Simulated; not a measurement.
# Angle-resolved view of the (100) face of Sb (5-atom slab)

Aim: the bands that angle-resolved photoemission would see on the (100) face of Sb (5-atom slab), and the vacuum level.

Main program and level: unnamed code; DFT, r2SCAN, plane-wave PAW, default files, scalar-relativistic, in the first sound run; inputs show where later runs differ.

Report form: the programs' logs are mostly left out.

This is not the structure that Sb takes at ambient pressure and room temperature (space group No. 166); it is a model or a phase of other conditions.

**1. Starting point**

It takes space group Pm-3m (No. 221, cubic). The conventional cell has a = 3.160 Å, b = 3.160 Å, c = 3.160 Å, α = 90.00°, β = 90.00°, γ = 90.00°. Nearest to Sb lie 6 Sb at 3.16 Å.

**2. The crystal that the slab is cut from**

The crystal itself, as given and without relaxation, is the reference for what the surface changes.

File input.yaml:

```yaml
crystal:
  lattice:
    - [3.16, 0.0, 0.0]
    - [0.0, 3.16, 0.0]
    - [0.0, 0.0, 3.16]
  atoms:
    - { symbol: Sb, position: [0.0, 0.0, 0.0] }
kpoints:
  mp_grid: { grid: [12, 12, 12] }
scf:
  occupations: { method: fermi_dirac, width: 0.05 }
  n_extra_bands: 12
hamiltonian:
  xc: r2scan
  pseudopotentials: { kind: paw }
output:
  forces: true
  stress: true
  efg: { contact_densities: true }
  dos:
    projected: true
    de: 0.05
    e_range: [-30, 12]
    nscf_kmesh: { grid: [18, 18, 18] }
```

Launch:

```sh
$ dft run input.yaml --threads 4 --pin off --max-ram 8192MiB --backend cpu --events-out ev --progress --plain --runs-dir out
```

Elapsed: 3.7 s, on 4 threads of Arm Neoverse V2, shared host; peak memory 0.4 GiB; 12 s of CPU time.

Numbers from this step:

| Item | Value |
| --- | --- |
| free energy | -6499.0266 eV |
| energy at zero smearing | -6499.0236 eV |
| smearing term TS | 0.006076 eV |
| Fermi energy | 9.137 eV |
| symmetry operations | 48 |
| pressure | -3.446 GPa |
| zero of energy | Fermi level |
| share of occupied states in no projected shell | 0.0023 of the occupied states in the window |
| DOS at the Fermi level | 0.5326 states/eV/cell |

Simulated valence spectra by photon energy, shown to 13 eV, since a deeper line would dwarf them at some energies; the 100 % can be that line's tail at the edge; this run's widths, added to any smearing of the DOS itself: Gaussian 0.1 eV, Lorentzian 0.05 eV plus 0.08 an eV of depth. The intensity by binding energy, zero at the Fermi level; values in % of the maximum within 13 eV:

```tsv
binding energy (eV)	21.2 eV	40.8 eV	1486.7 eV	8047.8 eV	9251.7 eV
-1.0	1.61	1.79	5.81	2.07	1.90
-0.5	2.75	2.96	7.11	2.95	2.72
0.0	36.9	38.2	42.5	28.8	27.0
0.5	68.2	70.2	74.2	51.4	48.2
1.0	76.1	78.0	81.5	56.2	52.6
1.5	85.0	86.4	89.0	60.6	56.5
2.0	95.8	96.6	97.8	65.7	61.1
2.5	98.5	98.8	99.1	65.7	60.9
3.0	99.3	99.0	98.4	64.3	59.5
3.5	94.0	93.4	92.9	60.0	55.5
4.0	67.0	66.9	68.7	44.0	40.7
4.5	47.9	48.2	51.8	32.8	30.4
5.0	30.3	31.4	37.4	24.0	22.5
5.5	12.0	14.8	24.6	17.5	16.9
6.0	5.79	10.4	23.5	19.3	19.0
6.5	5.20	12.1	29.0	26.2	26.0
7.0	5.93	16.1	38.3	37.2	37.1
7.5	7.41	22.4	52.5	54.0	53.9
8.0	9.32	29.4	67.4	71.6	71.5
8.5	11.1	34.2	77.1	82.5	82.4
9.0	12.4	38.0	85.1	91.3	91.3
9.5	12.9	40.6	91.2	98.3	98.3
10.0	12.3	40.3	91.6	98.6	98.6
10.5	10.4	34.6	79.9	84.1	84.0
11.0	7.11	27.6	65.8	66.7	66.6
11.5	-	21.1	53.5	51.8	51.6
12.0	-	14.6	41.5	37.2	37.0
12.5	-	8.38	29.5	22.3	22.0
```

Maxima picked by a test of local sharpness, so broad peaks and shoulders can be missing; peaks within 0.45 eV of a curve's cut are left out. Valence peaks, by row:

```tsv
photon energy (eV)	binding energy (eV)	height (% of the maximum within 13 eV)	main shell	its share (%)
21.2	3.2	100	Sb 5p	99.98
21.2	2.65	99.89	Sb 5p	99.97
21.2	0.2	66.86	Sb 5p	99.95
40.8	9.75	41.09	Sb 5s	69.79
40.8	3.2	99.49	Sb 5p	97.09
40.8	2.65	100	Sb 5p	96.49
40.8	1.95	96.72	Sb 5p	95.68
40.8	0.2	69.14	Sb 5p	93.39
1487	9.8	92.73	Sb 5s	78.09
1487	2.65	100	Sb 5p	85.62
1487	1.95	97.98	Sb 5p	83.81
1487	0.2	73.53	Sb 5p	77.91
8048	9.8	100	Sb 5s	91.92
8048	2.6	66.09	Sb 5p	81.73
8048	1.9	66.02	Sb 5p	78.47
8048	0.2	51.44	Sb 5p	70.44
9252	9.8	100	Sb 5s	92.77
9252	2.6	61.3	Sb 5p	80.36
9252	1.9	61.45	Sb 5p	76.89
9252	0.2	48.27	Sb 5p	68.47
```

The spectra weight each projected shell by its atomic cross section (Dirac–Hartree–Slater) and angular factor, for linear light with the analyser at 0° from the polarisation. Broadening, on top of any smearing of the DOS itself: a Gaussian of 0.1 eV and a Lorentzian of 0.05 eV plus 0.08 times the binding energy (full widths), Fermi edge at 77 K. Curves are cut 10 eV under the photon energy, above any shell that the free atom's threshold puts out of reach, or at the lower edge of the window: 11.2 eV at 21.2 eV, 28.9 eV at 40.8 eV, 30 eV at 1486.7 eV, 30 eV at 8047.8 eV and 30 eV at 9251.7 eV. Dipole terms alone, which is rough above 3 keV; no background, satellites or final-state effects.

How the area divides among the shells (%):

```tsv
shell	21.2 eV	40.8 eV	1486.7 eV	8047.8 eV	9251.7 eV
Sb 5s	0.2	24.2	6.4	35.2	39.9
Sb 5p	99.8	75.8	7.1	19.3	19.8
Sb 4d	0.0	0.0	86.5	45.6	40.3
```

Cross sections used, in Mb an electron:

```tsv
shell	21.2 eV	40.8 eV	1486.7 eV	8047.8 eV	9251.7 eV
Sb 5s	0.016	0.051	7.3e-4	2.8e-5	2.1e-5
Sb 5p	0.97	0.11	5.0e-4	1.1e-5	7.5e-6
Sb 4d	-	-	0.0043	2.1e-5	1.2e-5
```

At this lattice the functional leaves a pressure of -3.4 GPa, which narrows the bands against the functional's own equilibrium. At the Fermi level the DOS is 0.53 states/eV a cell, and on the broadened curves Sb 5p holds 87 % of the total there.

**3. Relaxing the atoms**

System of this step: Sb. The cell holds 5 atoms: 5 Sb. Cell: a = 3.160 Å, b = 3.160 Å, c = 26.640 Å, α = 90.0°, β = 90.0°, γ = 90.0°. It derives from Sb. How the cell was made: stoichiometric; both faces alike. Regions: L1, 1 atom (1 Sb); L2, 1 atom (1 Sb); L3, 1 atom (1 Sb); rest, 2 atoms (2 Sb). Vacuum lies along c.

Levels and vacuum steps follow bond lengths, so the atoms are relaxed first. 1 atoms are held to stand for the bulk.

File input.yaml:

```yaml
crystal:
  lattice:
    - [3.16, 0.0, 0.0]
    - [0.0, 3.16, 0.0]
    - [0.0, 0.0, 26.64]
  atoms:
    - { symbol: Sb, position: [1.0, 1.0, 0.737237237] }
    - { symbol: Sb, position: [1.0, 1.0, 0.618618619] }
    - { symbol: Sb, position: [1.0, 1.0, 0.5] }
    - { symbol: Sb, position: [1.0, 1.0, 0.381381381] }
    - { symbol: Sb, position: [1.0, 1.0, 0.262762763] }
kpoints:
  mp_grid: { grid: [10, 10, 1] }
scf:
  occupations: { method: fermi_dirac, width: 0.05 }
  n_extra_bands: 8
hamiltonian:
  xc: r2scan
  pseudopotentials: { kind: paw }
output:
  forces: true
  write_potential: true
  volumetric_format: []
relax:
  f_tol: 0.03
  max_steps: 45
  constraints: [{ sites: [2] }]
```

The job ended after 29 s (4 threads; peak memory 1.3 GiB; 1.8 min of CPU time).

Relaxation path:

```tsv
step	energy less that of the first step (eV)	largest force component (eV/Å)
1	0.0000	0.6414
2	-0.2043	0.0888
3	-0.2076	0.0484
4	-0.2080	0.0049
```

The run keeps the 16 symmetry operations that it works with, so distortions that break them were not tested.

The atoms that moved most (Å):

```tsv
atom	dx	dy	dz	length
Sb5	0.000	0.000	0.247	0.247
Sb1	0.000	0.000	-0.247	0.247
Sb2	0.000	0.000	0.007	0.007
Sb4	0.000	0.000	-0.007	0.007
```

Final coordinates:

```cif
data_structure
_symmetry_space_group_name_H-M 'P 1'
_symmetry_Int_Tables_number 1
_cell_length_a 3.1600
_cell_length_b 3.1600
_cell_length_c 26.6400
_cell_angle_alpha 90.000
_cell_angle_beta 90.000
_cell_angle_gamma 90.000
_cell_volume 266.02
loop_
_atom_site_label
_atom_site_type_symbol
_atom_site_fract_x
_atom_site_fract_y
_atom_site_fract_z
_atom_site_occupancy
Sb1 Sb 0.00000 0.00000 0.72796 1
Sb2 Sb 0.00000 0.00000 0.61888 1
Sb3 Sb 0.00000 0.00000 0.50000 1
Sb4 Sb 0.00000 0.00000 0.38112 1
Sb5 Sb 0.00000 0.00000 0.27204 1
```

Numbers from this step:

```yaml
free_energy: -32494.9151 eV
energy_at_zero_smearing: -32494.9058 eV
smearing_term_ts: 0.01872 eV
fermi_energy: 3.615 eV
symmetry_operations: 16
work_function_upper_face: 4.289 eV
work_function_lower_face: 4.289 eV
```

The relaxation ends 42 meV an atom lower, with a largest force component of 0.0049 eV/Å on the free atoms.

(Continued in part 2 of 3.)

[Logs are printed without paths, hosts, clocks, repeated set-up lines and the standing remarks that a program may print on its own settings, such as how far it seeks lower states.]

[Hosts, paths, dates, database ids (printed as entryN), source tags and the programs' standing remarks are cut or masked in the printed files.]

[Maps of the electrostatic potential energy from the program leave out the sawtooth potential of an applied field or a dipole correction, so their vacuum need not be flat; work functions include it.]
